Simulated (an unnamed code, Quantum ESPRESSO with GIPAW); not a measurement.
# Separating shift and quadrupolar coupling in 23Na MQMAS of a model substituted crystal

The model is Ti4Ca2Na2O11, made from CaTiO3: 2 Ca replaced by Na, one O taken out, relaxed by DFT; shifts by GIPAW (PBE, against aqueous Na+), field gradients by PAW. The triple-quantum MAS spectrum is simulated at 9.4 T (105.9 MHz, spin 3/2), sheared, with both axes in ppm so that δ_F1 = δ_iso − (10/17) δ_QIS and the centre of gravity δ_F2 = δ_iso + δ_QIS.

```csv
ridge,atoms,δ_F1 (ppm),δ_F2 (ppm)
1,1,8.58,2.11
2,1,6.00,-7.40
```

**Question.** Find δ_iso and P_Q for each ridge.

δ_iso = (17 δ_F1 + 10 δ_F2) / 27 and δ_QIS = (17/27)(δ_F2 − δ_F1) = −25000 (P_Q/ν0)² ppm, with P_Q = |C_Q| (1 + η²/3)^½.

```csv
ridge,δ_iso (ppm),P_Q (MHz),surroundings in the model,mean bond (Å),bridge angle (°)
1,6.2,1.35,Na[7],2.524,-
2,1.0,1.95,Na[6],2.528,-
```

The last columns come from the model and can't be read from the spectrum alone. By surroundings the 23Na shifts are Na[7]: 6.2; Na[6]: 1.0 ppm. This is a single arrangement with periodic repeats, not an average over the disorder. The k mesh (2×2×2, shifted) is coarse and was not converged for this cell. The reference line of 23Na has a scatter of 2.9 ppm.

Wall times in the study that this comes from, which may hold more runs than are used here (PBE, Na2Ca2Ti4O11, 19 atoms), on shared hosts:

| program | run | k-mesh | cutoff | hardware | wall time |
| --- | --- | --- | --- | --- | --- |
| unnamed code | SCF and fields at the nuclei | 3×3×3 | 420 eV | 4 threads of Arm Neoverse V2 | 15 s |

Each time is that of one step. Some steps read the files of earlier runs, which need not all be listed here.

[Logs are printed without paths, hosts, clocks, repeated set-up lines and the standing remarks that a program may print on its own settings, such as how far it seeks lower states.]

[Hosts, paths, dates, database ids (printed as entryN), source tags and the programs' standing remarks are cut or masked in the printed files.]

[Where a shifted k mesh is named, it is that of the shielding runs; field gradients and relaxations by the unnamed code can have run on the unshifted mesh.]

[This study's Quantum ESPRESSO runs used a patched development version (8.0dev).]
